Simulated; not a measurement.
## Cost against accuracy in the optics of CaSe

How far do the settings move the optical read-outs of CaSe? The cell comes from an older database entry, whose edges can differ from later determinations, mostly by under a per cent.

Method: DFT, PBE, plane-wave PAW, default files, scalar-relativistic, independent-particle optical response without local fields.

The database entry behind the starting cell differs from later determinations by our own check (0.1 to 0.3 % short, probably kX units), so it need not match the best structure at ambient conditions.

### Step 1. Set-up

Symmetry: Fm-3m, No. 225, cubic system. Conventional cell: a = 5.912 Å, b = 5.912 Å, c = 5.912 Å, α = 90.00°, β = 90.00°, γ = 90.00°. Nearest to Se lie 6 Ca at 2.96 Å. Nearest to Ca lie 6 Se at 2.96 Å. Farther neighbours and most contacts between anions are not listed.

Coordinates:

```cif
data_structure
_symmetry_space_group_name_H-M 'P 1'
_symmetry_Int_Tables_number 1
_cell_length_a 4.1804
_cell_length_b 4.1804
_cell_length_c 4.1804
_cell_angle_alpha 60.000
_cell_angle_beta 60.000
_cell_angle_gamma 60.000
_cell_volume 51.66
loop_
_atom_site_label
_atom_site_type_symbol
_atom_site_fract_x
_atom_site_fract_y
_atom_site_fract_z
_atom_site_occupancy
Se1 Se 0.50000 0.50000 0.50000 1
Ca2 Ca 0.00000 0.00000 0.00000 1
```

### Step 2. Spectrum

The spectrum is a sum over vertical transitions between filled and empty bands at the fixed density, so many empty bands are needed.

File input.yaml:

```yaml
crystal:
  lattice:
    - [0.0, 2.956, 2.956]
    - [2.956, 0.0, 2.956]
    - [2.956, 2.956, 0.0]
  atoms:
    - { symbol: Se, position: [0.5, 0.5, 0.5] }
    - { symbol: Ca, position: [0.0, 0.0, 0.0] }
kpoints:
  mp_grid: { grid: [7, 7, 7] }
scf:
  occupations: { method: fixed }
hamiltonian:
  xc: pbe
  pseudopotentials: { kind: paw }
output:
  optics:
    e_range: [0, 22]
    de: 0.05
    sigma: 0.1
    nscf_kmesh: { grid: [10, 10, 10] }
    bands: { spectra_wanted_up_to: 22 }
```

Command:

```sh
> dft run input.yaml --threads 4 --pin off --max-ram 8192MiB --backend cpu --events-out ev --progress --plain --runs-dir out
```

Numbers of over 12 decimals in the logs are rounded to 6 here.

The log of the run:

```text
[...]
Crystal: 2 atoms, lattice volume = 51.659 Å³
Basis set: ecut = 420 eV, 965 PW (Γ)
Bands: 17, of which v1, the nominal top of the filled ones, is band 13 counted from 1 (12 counted from 0)
[...]
Space group: Fm-3m (ITA 225), of the structure as read, at distance tolerance 3.7e-5 Å
k-points: 20 of 343
[...]
preconditioner: auto → none  [insulator: Δε(μ)=2.082 eV  Ē_g=8.905 eV  n_scr=14 (ndim 8)  ℏωp=14.6 eV  f_vac=0.000  ε∞_Penn≈3.7]
[...]
SCF 1 converged in 9 iterations: F = -7289.998495 eV  dr2 = 9.06e-13
[...]
SCF converged after 9 iterations
Free energy (F): -7289.998495 eV
[...]
Fermi energy:    7.096024 eV
[...]
(head of the table of spectra)
# eps_inf(xx yy zz) = 6.143040 6.143040 6.143040
# eps_inf_bands = all
# eps_inf_summed_bands(xx yy zz) = 6.122431 6.122431 6.122431
# eps_inf_completed(xx yy zz) = 6.143040 6.143040 6.143040
# k_sum = mesh_cells
# eps2_relative_error = 0.0010
# eps_inf_relative_error = 0.0038
# f_sum_n_eff(xx yy zz) = 13.722618 13.722618 13.722618 of n_electrons = 26.000000
# f_sum_n_eff_momentum_only(xx yy zz) = 12.483887 12.483887 12.483887
# n_bands = 43
# n_bands_set_by = photon_energy
# valid_up_to_ev = 32.856060
# evaluated_top_ev = 82.550000
# all_electron_strengths = true
# band_completion = completed
# lanczos_steps = 5
# wanted_up_to_ev = 22.000000
# change_inside_cells = 0.0001 (estimated)
```

It took 7.1 s on 4 threads of Arm Neoverse V1, shared host; peak memory 0.75 GiB; 26 s of CPU time.

This step gave:

* electronic dielectric constant ε∞, mean over x, y and z (by symmetry where fewer were run): 6.143
* absorption onset, first axis (α over 10⁴ cm⁻¹, or the direct gap if that lies higher): 2.964 eV
* main peak of Im epsilon, first axis: 5.682 eV
* centre of weight of the strongest loss peak in the window: 15.47 eV
* photocurrent from vertical transitions in a film 500 nm thick on a perfect mirror (two passes), AM1.5G, no front reflection, all carriers collected: 2.060 mA/cm²
* least direct gap on the mesh: 2.964 eV
* bands summed: 43
* spectra valid up to: 32.86 eV
* program's estimate of the k-sum error in Im epsilon: 0.1 %
* electrons in the f-sum: 13.72

Im ε, any direction against photon energy; read off at these points:

```csv
photon energy (eV),"Im ε, any direction"
2.0,0
3.0,1.14
4.0,7.27
5.0,8.08
5.7,9.61
6.0,8.16
7.0,7.50
8.0,3.17
9.0,1.47
10.0,1.67
11.0,2.09
11.5,2.61
12.0,1.03
13.0,0.736
14.0,0.775
15.0,0.482
16.0,0.362
17.0,0.545
18.0,0.318
19.0,0.156
20.0,0.111
21.0,0.124
22.0,0.0597
```

The most distinct maxima of the Im ε, any direction lie at 5.70 and 11.50 eV, the highest at 5.7 eV. 

### Step 3. Sum at the mesh points, 10×10×10

Without k·p interpolation the sum runs over the mesh points alone, as most programs do it; it is cheaper and noisier.

input.yaml: that of step 2 with these lines changed.

```diff
@@ -21,2 +21,3 @@
     nscf_kmesh: { grid: [10, 10, 10] }
+    kdotp_interpolation: "off"
     bands: { spectra_wanted_up_to: 22 }
```

The log of the run:

```text
[...]
Crystal: 2 atoms, lattice volume = 51.659 Å³
Basis set: ecut = 420 eV, 965 PW (Γ)
Bands: 17, of which v1, the nominal top of the filled ones, is band 13 counted from 1 (12 counted from 0)
[...]
k-points: 20 of 343
[...]
SCF 1 converged in 9 iterations: F = -7289.998495 eV  dr2 = 9.06e-13
[...]
SCF converged after 9 iterations
Free energy (F): -7289.998495 eV
[...]
Fermi energy:    7.096024 eV
[...]
(head of the table of spectra)
# eps_inf(xx yy zz) = 6.146018 6.146018 6.146018
# eps_inf_bands = all
# eps_inf_summed_bands(xx yy zz) = 6.125409 6.125409 6.125409
# eps_inf_completed(xx yy zz) = 6.146018 6.146018 6.146018
# k_sum = mesh_points (output.optics.kdotp_interpolation: off)
# eps_inf_relative_error = 0.0011
# f_sum_n_eff(xx yy zz) = 13.685957 13.685957 13.685957 of n_electrons = 26.000000
# f_sum_n_eff_momentum_only(xx yy zz) = 12.486026 12.486026 12.486026
# n_bands = 43
# n_bands_set_by = photon_energy
# valid_up_to_ev = 32.957239
# evaluated_top_ev = 82.500000
# all_electron_strengths = true
# band_completion = completed
# lanczos_steps = 5
# wanted_up_to_ev = 22.000000
```

Run time: 3.5 s. Hardware: 4 threads; peak memory 0.4 GiB.

Numbers from this step:

| Item | Value |
| --- | --- |
| electronic dielectric constant ε∞, mean over x, y and z (by symmetry where fewer were run) | 6.146 |
| spectra valid up to | 32.96 eV |
| electrons in the f-sum | 13.69 |

The sum runs over mesh points 0.18 Å⁻¹ apart with no interpolation, so peaks are partly noise of the mesh and static values carry its error.

The Im ε has structure finer than the step of the table below, so its rows give means over 0.5 eV, whole bins alone (the curve runs from 0 to 22 eV). Peaks (eV: height): base run 5.70: 9.61, 11.50: 2.61; sum at the mesh points, 10×10×10 3.80: 8.75, 4.55: 10.4, 5.15: 10.8, 5.50: 10.9, 5.75: 9.48, 6.30: 11.0, 6.95: 8.66.

The runs together. Im ε against photon energy; means over each step:

```csv
photon energy (eV),base run,"sum at the mesh points, 10×10×10"
2.5,6.0e-5,4.9e-4
3.0,1.35,1.34
3.5,5.10,4.88
4.0,7.26,7.34
4.5,7.79,8.44
5.0,8.09,7.85
5.5,8.79,8.47
6.0,8.25,8.06
6.5,7.48,8.01
7.0,7.38,7.02
7.5,5.84,6.00
8.0,3.49,3.39
8.5,3.12,3.11
9.0,1.55,1.58
9.5,1.52,1.48
10.0,1.73,1.87
10.5,2.07,1.98
11.0,2.13,2.13
11.5,2.35,2.43
12.0,1.09,1.05
12.5,0.806,0.835
13.0,0.742,0.715
13.5,0.676,0.687
14.0,0.699,0.758
14.5,0.543,0.452
15.0,0.510,0.538
15.5,0.520,0.545
16.0,0.382,0.352
16.5,0.487,0.477
17.0,0.514,0.543
17.5,0.257,0.274
18.0,0.277,0.228
18.5,0.219,0.233
19.0,0.157,0.179
19.5,0.129,0.108
20.0,0.117,0.111
20.5,0.128,0.141
21.0,0.113,0.113
21.5,0.0874,0.0826
```

ε∞ hardly moves (6.143 to 6.146), the least direct gap stays at 2.96 eV and the centre of weight of the strongest loss peak stays at 15.5 eV, in 49 % of the base run's time.

### Step 4. Norm-conserving files

Against step 2, at the same geometry, the potentials and the cutoff change.

Another family of potentials for the same physics.

This step: DFT, PBE, plane waves, norm-conserving files, scalar-relativistic, independent-particle optical response without local fields.

input.yaml: that of step 3 with these lines changed.

```diff
@@ -14,3 +14,3 @@
   xc: pbe
-  pseudopotentials: { kind: paw }
+  pseudopotentials: { kind: nc }
 output:
@@ -21,3 +21,2 @@
     nscf_kmesh: { grid: [10, 10, 10] }
-    kdotp_interpolation: "off"
     bands: { spectra_wanted_up_to: 22 }
```

The cutoff isn't typed and follows the default for these files.

The log of the run:

```text
[...]
Crystal: 2 atoms, lattice volume = 51.659 Å³
Basis set: ecut = 1170.089609 eV, 4645 PW (Γ)
Bands: 17, of which v1, the nominal top of the filled ones, is band 13 counted from 1 (12 counted from 0)
[...]
k-points: 20 of 343
[...]
SCF 1 converged in 8 iterations: F = -4356.481311 eV  dr2 = 2.56e-8
[...]
SCF converged after 8 iterations
Free energy (F): -4356.481311 eV
[...]
Fermi energy:    7.414111 eV
[...]
(head of the table of spectra)
# eps_inf(xx yy zz) = 6.125703 6.125703 6.125703
# eps_inf_bands = all
# eps_inf_summed_bands(xx yy zz) = 6.093457 6.093457 6.093457
# eps_inf_completed(xx yy zz) = 6.125703 6.125703 6.125703
# k_sum = mesh_cells
# eps2_relative_error = 0.0011
# eps_inf_relative_error = 0.0038
# f_sum_n_eff(xx yy zz) = 14.852845 14.852845 14.852845 of n_electrons = 26.000000
# f_sum_n_eff_momentum_only(xx yy zz) = 17.689902 17.689902 17.689902
# n_bands = 44
# n_bands_set_by = photon_energy
# valid_up_to_ev = 33.270006
# evaluated_top_ev = 82.950000
# band_completion = completed
# lanczos_steps = 8
# wanted_up_to_ev = 22.000000
# change_inside_cells = 0.0001 (estimated)
```

Run time: 16 s. Hardware: 4 threads; peak memory 1 GiB.

Numbers from this step:

- electronic dielectric constant ε∞, mean over x, y and z (by symmetry where fewer were run): 6.126
- main peak of Im epsilon, first axis: 5.680 eV
- centre of weight of the strongest loss peak in the window: 15.22 eV
- photocurrent from vertical transitions in a film 500 nm thick on a perfect mirror (two passes), AM1.5G, no front reflection, all carriers collected: 2.058 mA/cm²
- bands summed: 44
- spectra valid up to: 33.27 eV
- program's estimate of the k-sum error in Im epsilon: 0.11 %
- electrons in the f-sum: 14.85

The runs together. The Im ε by photon energy; read off at these points:

| photon energy (eV) | base run | norm-conserving files |
| --- | --- | --- |
| 2.50 | 0 | 0 |
| 3.00 | 1.14 | 1.13 |
| 3.50 | 4.99 | 4.97 |
| 4.00 | 7.27 | 7.23 |
| 4.50 | 7.87 | 7.83 |
| 5.00 | 8.08 | 8.03 |
| 5.50 | 8.63 | 8.57 |
| 5.70 | 9.61 | 9.54 |
| 6.00 | 8.16 | 8.11 |
| 6.50 | 7.50 | 7.44 |
| 7.00 | 7.50 | 7.45 |
| 7.50 | 5.74 | 5.68 |
| 8.00 | 3.17 | 3.14 |
| 8.50 | 3.39 | 3.35 |
| 9.00 | 1.47 | 1.44 |
| 9.50 | 1.61 | 1.59 |
| 10.00 | 1.67 | 1.65 |
| 10.50 | 2.09 | 2.07 |
| 11.00 | 2.09 | 2.07 |
| 11.50 | 2.61 | 2.57 |
| 12.00 | 1.03 | 1.01 |
| 12.50 | 0.794 | 0.772 |
| 13.00 | 0.736 | 0.715 |
| 13.50 | 0.671 | 0.649 |
| 14.00 | 0.775 | 0.749 |
| 14.50 | 0.565 | 0.545 |
| 15.00 | 0.482 | 0.467 |
| 15.50 | 0.513 | 0.494 |
| 16.00 | 0.362 | 0.348 |
| 16.50 | 0.478 | 0.463 |
| 17.00 | 0.545 | 0.526 |
| 17.50 | 0.250 | 0.237 |
| 18.00 | 0.318 | 0.299 |
| 18.50 | 0.223 | 0.207 |
| 19.00 | 0.156 | 0.144 |
| 19.50 | 0.129 | 0.118 |
| 20.00 | 0.111 | 0.101 |
| 20.50 | 0.133 | 0.119 |
| 21.00 | 0.124 | 0.112 |
| 21.50 | 0.0868 | 0.0772 |
| 22.00 | 0.0597 | 0.0524 |

ε∞ goes from 6.14 to 6.13, the least direct gap stays at 2.96 eV, the onset stays at 2.96 eV and the main peak stays at 5.68 eV, at 2.2 times the base run's time.

### Step 5. All-electron LAPW

The same functional with all electrons and no frozen core.

This step: DFT, PBE, all-electron LAPW, scalar-relativistic, independent-particle optical response without local fields.

input.yaml: that of step 4 with these lines changed.

```diff
@@ -14,3 +14,3 @@
   xc: pbe
-  pseudopotentials: { kind: nc }
+  pseudopotentials: { kind: all_electron, lapw: {} }
 output:
```

The log of the run:

```text
[...]
Crystal: 2 atoms, lattice volume = 51.659 Å³
Basis set: ecut = 202.740263 eV, 331 PW (Γ), exchange–correlation at level 2
Bands: 24, of which v1, the nominal top of the filled ones, is band 20 counted from 1 (19 counted from 0)
[...]
k-points: 20 of 343
[...]
SCF 1 converged in 9 iterations: F = -84644.195045 eV  dr2 = 2.47e-13
[...]
SCF converged after 9 iterations
Free energy (F): -84644.195045 eV
[...]
Fermi energy:    7.608632 eV
[...]
(head of the table of spectra)
# eps_inf(xx yy zz) = 6.128348 6.128348 6.128348
# eps_inf_bands = summed_not_served
# eps_inf_summed_bands(xx yy zz) = 6.128348 6.128348 6.128348
# eps_inf_relative_error = 0.0010
# f_sum_n_eff(xx yy zz) = 15.790631 15.790631 15.790631 of n_electrons = 40.000000
# n_bands = 60
# n_bands_set_by = photon_energy
# valid_up_to_ev = 39.439665
# evaluated_top_ev = 370.350000
```

The job ended after 10 s (4 threads; peak memory 0.39 GiB; 39 s of CPU time).

This step gave:

* electronic dielectric constant ε∞, mean over x, y and z (by symmetry where fewer were run): 6.128
* centre of weight of the strongest loss peak in the window: 15.57 eV
* least direct gap on the mesh: 2.963 eV
* bands summed: 60
* spectra valid up to: 39.44 eV
* electrons in the f-sum: 15.79

The sum runs over mesh points 0.18 Å⁻¹ apart with no interpolation, so peaks are partly noise of the mesh and static values carry its error.

The Im ε has structure finer than the step of the table below, so its rows give means over 0.5 eV, whole bins alone (the curve runs from 0 to 22 eV). Peaks (eV: height): base run 5.70: 9.61, 11.50: 2.61; all-electron LAPW 3.80: 8.75, 4.55: 10.4, 5.15: 10.8, 5.50: 10.9, 5.75: 9.47, 6.30: 11.0, 6.95: 8.66.

The runs together. The Im ε by photon energy; means over each step:

```
photon energy (eV)  base run  all-electron LAPW
               2.5    6.0e-5             5.0e-4
               3.0      1.35               1.34
               3.5      5.10               4.88
               4.0      7.26               7.34
               4.5      7.79               8.44
               5.0      8.09               7.85
               5.5      8.79               8.46
               6.0      8.25               8.05
               6.5      7.48               8.00
               7.0      7.38               7.02
               7.5      5.84               6.00
               8.0      3.49               3.38
               8.5      3.12               3.10
               9.0      1.55               1.58
               9.5      1.52               1.48
              10.0      1.73               1.87
              10.5      2.07               1.98
              11.0      2.13               2.13
              11.5      2.35               2.43
              12.0      1.09               1.05
              12.5     0.806              0.835
              13.0     0.742              0.718
              13.5     0.676              0.687
              14.0     0.699              0.760
              14.5     0.543              0.451
              15.0     0.510              0.539
              15.5     0.520              0.544
              16.0     0.382              0.353
              16.5     0.487              0.478
              17.0     0.514              0.541
              17.5     0.257              0.274
              18.0     0.277              0.228
              18.5     0.219              0.234
              19.0     0.157              0.178
              19.5     0.129              0.107
              20.0     0.117              0.111
              20.5     0.128              0.140
              21.0     0.113              0.113
              21.5    0.0874             0.0824
```

ε∞ goes from 6.14 to 6.13, the least direct gap stays at 2.96 eV and the centre of weight of the strongest loss peak goes from 15.5 to 15.6 eV, at 1.4 times the base run's time. This run lacks the estimate for the higher bands; the summed bands alone gave 6.12 in the other. Part of this change is the error of a sum at mesh points without interpolation, not the method.

### Step 6. Cost and result

Times are for 4 threads of Arm Neoverse V1, shared host. The series side by side:

| no. | run | centre of weight of the strongest loss peak in the window (eV) | electronic dielectric constant ε∞, mean over x, y and z (by symmetry where fewer were run) | least direct gap on the mesh (eV) | time | memory (GiB) |
| --- | --- | --- | --- | --- | --- | --- |
| 1 | spectrum | 15.47 | 6.143 | 2.964 | 7.1 s | 0.75 |
| 2 | sum at the mesh points, 10×10×10 (k not converged) | 15.47 | 6.146 | 2.964 | 3.5 s | 0.40 |
| 3 | norm-conserving files | 15.22 | 6.126 | 2.964 | 16 s | 1.0 |
| 4 | all-electron LAPW (k not converged) | 15.57 | 6.128 | 2.963 | 10 s | 0.39 |

### Step 7. Summary of results

| Property | Result |
| --- | --- |
| electronic dielectric constant ε∞, mean over x, y and z (by symmetry where fewer were run) (independent particles) | 6.14 |
| absorption onset, first axis (α over 10⁴ cm⁻¹, or the direct gap if that lies higher) | 2.96 eV |
| main peak of Im epsilon, first axis | 5.68 eV |
| centre of weight of the strongest loss peak in the window, first axis | 15.5 eV |
| photocurrent from vertical transitions in a film 500 nm thick on a perfect mirror (two passes), AM1.5G, no front reflection, all carriers collected | 2.06 mA/cm² |

**Reading.** ε∞ changes by under 1 % in “norm-conserving files”, “all-electron LAPW” and “sum at the mesh points, 10×10×10”. Lines 0.1 eV wide carry a tail of absorption under the direct gap, past the threshold already at 2.90 eV. Excitons and phonon-assisted transitions are missing, and so are local fields; PBE gaps are as a rule too small, which pulls the onset down and ε∞ up. In the base run ε includes the program's bounded estimate of what the bands above those summed add.

[Logs are printed without paths, hosts, clocks, repeated set-up lines and the standing remarks that a program may print on its own settings, such as how far it seeks lower states.]

[Hosts, paths, dates, database ids (printed as entryN), source tags and the programs' standing remarks are cut or masked in the printed files.]
